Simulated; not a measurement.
# BaThO3 (Pm-3m): the gap up the ladder of methods, part 2 of 2

Wanted: a ladder of band gaps for BaThO3 (Pm-3m), from density functionals to G0W0.

Density functionals, hybrids and G0W0, plane waves, PAW. Known limits of the many-body steps: finite bands, screening cutoff and k mesh; no spin-orbit coupling in G0W0.

So far. Step 6 (G0W0@LDA, 6×6×6 mesh, 2147 empty bands, screening to …): Over 13 of 20 irreducible mesh points the G0W0 gap is 4.629 eV, direct, at k = Γ. The LDA gap of this run on the mesh is 2.862 eV. The two states that bound the G0W0 gap lie that far apart at the start, so the correction of the gap is 4.629 − 2.862 = +1.767 eV. Step 7 (G0W0@HSE06, 6×6×6 mesh, 621 empty bands, screening to …): Over 13 of 20 irreducible mesh points the G0W0 gap is 4.937 eV, direct, at k = Γ.

The database entry behind the starting cell is an old determination (1934), so it need not match the best structure at ambient conditions.

In doubt: masses and optical values from hybrid runs of this build are listed as unsure (steps 7, 8), which bears on the screening that GW takes from such a start.

## Step 8: G0W0@PBE0, 6×6×6 mesh, 621 empty bands, screening to 210 eV, hard PAW files

This step: G0W0 on PBE0, plane waves, PAW.

The input, input.yaml:

```yaml
crystal:
  lattice:
    - [4.48, 0.0, 0.0]
    - [0.0, 4.48, 0.0]
    - [0.0, 0.0, 4.48]
  atoms:
    - { symbol: Ba, position: [0.0, 0.0, 0.0] }
    - { symbol: Th, position: [0.5, 0.5, 0.5] }
    - { symbol: O, position: [0.5, 0.5, 0.0] }
    - { symbol: O, position: [0.0, 0.5, 0.5] }
    - { symbol: O, position: [0.5, 0.0, 0.5] }
kpoints:
  mp_grid: { grid: [6, 6, 6] }
hamiltonian:
  xc: pbe0
  pseudopotentials: { kind: paw, source: dft }
scf:
  occupations: { method: fixed }
gw:
  n_empty_bands: 621
  ecut_chi: 210.0
  qp_bands: [v2, c2]
  qp_kpoints: band_edges
  screening: { model: contour_deformation }
```

Started as:

```sh
> dft run input.yaml --threads 16 --pin off --max-ram 82944MiB --backend cuda --events-out ev --progress --plain --runs-dir out --devices 1 --max-vram 78GiB
```

Numbers of over 12 decimals in the logs are rounded to 6 here.

Log:

```text
GPUs: using 1 of 1 available (devices: 1).
[...]
Crystal: 5 atoms, lattice volume = 89.915 Å³
Basis set: ecut = 930 eV, 5743 PW (Γ)
Bands: 25, of which v1, the nominal top of the filled ones, is band 20 counted from 1 (19 counted from 0)
Symmetry: 48 space group operations
[...]
k-points: 20 of 216
[...]
1    20      8.9602   -26.9181     3.1190   -23.8468  0.8086     9.0079     9.0080  root
     1    21     14.4797    -5.7594    -3.7563    -9.6228  0.8658    14.5870    14.5869  root
     1    22     14.4900    -6.0925    -3.7227    -9.9414  0.8635    14.6162    14.6161  root
[...]
19    19      7.8638   -24.8820     3.4834   -21.3651  0.7913     7.8302     7.8302  root
    19    20      7.8638   -24.8820     3.4834   -21.3651  0.7913     7.8302     7.8302  root
    19    21     15.1199    -7.5048    -4.0745   -11.8958  0.8599    15.4369    15.4364  root
    19    22     15.1199    -7.5048    -4.0745   -11.8958  0.8599    15.4369    15.4364  root
```

Wall time 93 s (1 × NVIDIA GB200 (shared by 2 runs) with 16 threads of Arm Neoverse V2, shared host); peak memory 4.7 GiB; 3.9 min of CPU time.

Numbers from this step:

* bands summed: 641
* RPA ε∞ on this mesh (eigenvalues): 3.238, 3.238, 3.238
* plane waves in the screening matrix: 619
* G0W0 gap over the corrected points: 5.153 eV
* k of the valence top: 0, 0, 0
* k of the conduction bottom: 0, 0, 0
* starting gap on the mesh: 5.103 eV
* Z at the valence top: 0.8089
* Z at the conduction bottom: 0.8678
* least direct G0W0 gap over the corrected points: 5.153 eV

Over 13 of 20 irreducible mesh points the G0W0 gap is 5.153 eV, direct, at k = Γ. The PBE0 gap of this run on the mesh is 5.103 eV. The two states that bound the G0W0 gap lie that far apart at the start, so the correction of the gap is 5.153 − 5.103 = +0.050 eV. G0W0@PBE0 against G0W0@HSE06 with 641 bands: 5.153 − 4.937 = +0.216 eV, with the same mesh, files and cutoffs, and both edges at the same k points.

## Step 9: All levels together

Each gap is the least one over the points named; times are wall times on shared hosts, not benchmarks. A G0W0 time includes the run's own self-consistent start. Runs with listed points see these and the mesh alone, so an edge that moves elsewhere is missed. Rows marked * are further runs, not shown as steps, whose inputs differ from the G0W0 step on the same start in the columns given; solver thresholds can differ too.

```csv
level,mesh,"files, cutoff","bands summed, screening",points,gap (eV),valence top,conduction bottom,least direct gap (eV),time
LDA,6×6×6,"soft_2 PAW, 420 eV",-,mesh and path,2.884,Γ,Γ,2.884,1.3 s
LDA+SOC,6×6×6,"soft_2 PAW, 420 eV",-,mesh and listed points,2.287,Γ,Γ,2.287,2 s
HSE06,4×4×4,"soft_2 PAW, 420 eV",-,mesh and listed points,4.389,Γ,Γ,4.389,4.7 s
HSE06+SOC,4×4×4,"soft_2 PAW, 420 eV",-,mesh and listed points,3.745,Γ,Γ,3.745,16 s
G0W0@LDA*,6×6×6,"hard PAW, 930 eV","322, 130 eV",13 of 20 irreducible mesh points,4.123,Γ,Γ,4.123,12 s
G0W0@LDA*,6×6×6,"hard PAW, 930 eV","641, 210 eV",13 of 20 irreducible mesh points,4.354,Γ,Γ,4.354,26 s
G0W0@LDA*,6×6×6,"hard PAW, 930 eV","1243, 330 eV",13 of 20 irreducible mesh points,4.532,Γ,Γ,4.532,83 s
G0W0@LDA,6×6×6,"hard PAW, 930 eV","2167, 480 eV",13 of 20 irreducible mesh points,4.629,Γ,Γ,4.629,5.3 min
G0W0@LDA*,8×8×8,"hard PAW, 930 eV","322, 130 eV",19 of 35 irreducible mesh points,4.124,Γ,Γ,4.124,44 s
G0W0@HSE06,6×6×6,"hard PAW, 930 eV","641, 210 eV",13 of 20 irreducible mesh points,4.937,Γ,Γ,4.937,95 s
G0W0@PBE0,6×6×6,"hard PAW, 930 eV","641, 210 eV",13 of 20 irreducible mesh points,5.153,Γ,Γ,5.153,93 s
```

## Step 10: Results

| Item | Value |
| --- | --- |
| LDA, over mesh and path | 2.884 eV |
| LDA+SOC, over mesh and listed points | 2.287 eV |
| HSE06, over mesh and listed points | 4.389 eV |
| HSE06+SOC, over mesh and listed points | 3.745 eV |
| G0W0@LDA (2167 bands, 6×6×6), over 13 of 20 irreducible mesh points | 4.629 eV |
| G0W0@HSE06, over 13 of 20 irreducible mesh points | 4.937 eV |
| G0W0@PBE0, over 13 of 20 irreducible mesh points | 5.153 eV |
| known limits | finite bands, screening cutoff and k mesh; no spin-orbit coupling in G0W0 |

The rows run from 2.287 eV (LDA+SOC) to 5.153 eV (G0W0@PBE0). They differ in mesh, files, plane-wave cutoff, bands and screening cutoff of G0W0 and the points over which the gap was sought as well as in level, so only pairs that share these are like for like. LDA+SOC against LDA: 2.287 − 2.884 = −0.597 eV, with the same mesh, set of files (read in its fully relativistic form for the spin-orbit run) and cutoff, and both edges at the same k points. The spin-orbit run sees mesh and listed points alone, so its gap is an upper bound: the coupling can move an edge off these points, and the change over the zone, its sign included where it is small, is not known. HSE06+SOC against HSE06: 3.745 − 4.389 = −0.644 eV, with the same mesh, set of files (read in its fully relativistic form for the spin-orbit run) and cutoff, and both edges at the same k points. The spin-orbit run sees mesh and listed points alone, so its gap is an upper bound: the coupling can move an edge off these points, and the change over the zone, its sign included where it is small, is not known. G0W0@HSE06 against G0W0@LDA with 641 bands: 4.937 − 4.354 = +0.583 eV, with the same mesh, files and cutoffs, and both edges at the same k points. G0W0@PBE0 against G0W0@HSE06 with 641 bands: 5.153 − 4.937 = +0.216 eV, with the same mesh, files and cutoffs, and both edges at the same k points. G0W0@LDA (2167 bands, 6×6×6) moves the gap of its own start on the mesh by 4.629 − 2.862 = +1.767 eV, between the same two levels. Both edges that LDA shows over mesh and path lie at k points where levels were corrected. Levels at other points were not corrected, so a lower G0W0 gap elsewhere in the zone is not ruled out. G0W0@HSE06 moves the gap of its own start on the mesh by 4.937 − 4.369 = +0.568 eV, between the same two levels. Both edges that HSE06 shows over mesh and listed points lie at k points where levels were corrected. Levels at other points were not corrected, so a lower G0W0 gap elsewhere in the zone is not ruled out. G0W0@PBE0 moves the gap of its own start on the mesh by 5.153 − 5.103 = +0.050 eV, between the same two levels. No PBE0 run over points off the mesh is shown, so for G0W0@PBE0 the gap over the whole zone is not known. What spin-orbit coupling does to the G0W0 levels was not computed, so no sum with the G0W0 gap is formed. For G0W0@LDA: from 322 bands and 130 eV to 2167 bands and 480 eV the gap moves by 4.629 − 4.123 = +0.506 eV (rung by rung 4.123, 4.354, 4.532, 4.629 eV); bands and screening cutoff rise together, so their parts are not told apart. A line in one over the bands through the two highest rungs gives 4.629 + (4.629 − 4.532) × 1243 / (2167 − 1243) = 4.759 eV, and through the pair below 4.532 + (4.532 − 4.354) × 641 / (1243 − 641) = 4.722 eV. The two differ by 0.037 eV, not under the 0.030 eV asked, so the law does not hold well over these rungs and the limit is not known. The other G0W0 rows are shown at one basis each (641 bands), so their distance from the limit is not known here. With the 8×8×8 mesh in place of the 6×6×6 mesh and all else as in the G0W0@LDA row with 322 bands, the gap differs by 4.124 − 4.123 = +0.001 eV, and that of the start by 2.862 − 2.862 = +0.000 eV. The G0W0 runs are scalar-relativistic. The cell holds Th; where the f levels lie against the gap was not analysed here. This is the ideal cubic cell; tilts or off-centring, which many perovskites show locally, are not in it. G0W0 is shown with one set of atomic data (hard PAW), so the error from the files is not known here.

[Paths, hosts, dates, memory and timing lines, banners, echoed tables and standing remarks are left out of the program output.]

[Logs are printed without paths, hosts, clocks, repeated set-up lines and the standing remarks that a program may print on its own settings, such as how far it seeks lower states.]

[Runs of the session that timed out or met a known fault of the program may be left out.]

[Cells called generated may have been cut or substituted from an entry of the Crystallography Open Database or the Materials Project.]

[Hosts, paths, dates, database ids (printed as entryN), source tags and the programs' standing remarks are cut or masked in the printed files.]

[Where an RPA ε∞ is given, it is that of the G0W0 mesh and is not shown converged in it. Names of k-points follow the symmetry that the program found, which can be lower than the space group named. Band edges on a path are those of the sampled points; other points can move an edge, and change direct to indirect where valleys lie close.]

[Hybrid gaps are those of their k-mesh and are not shown converged in it.]
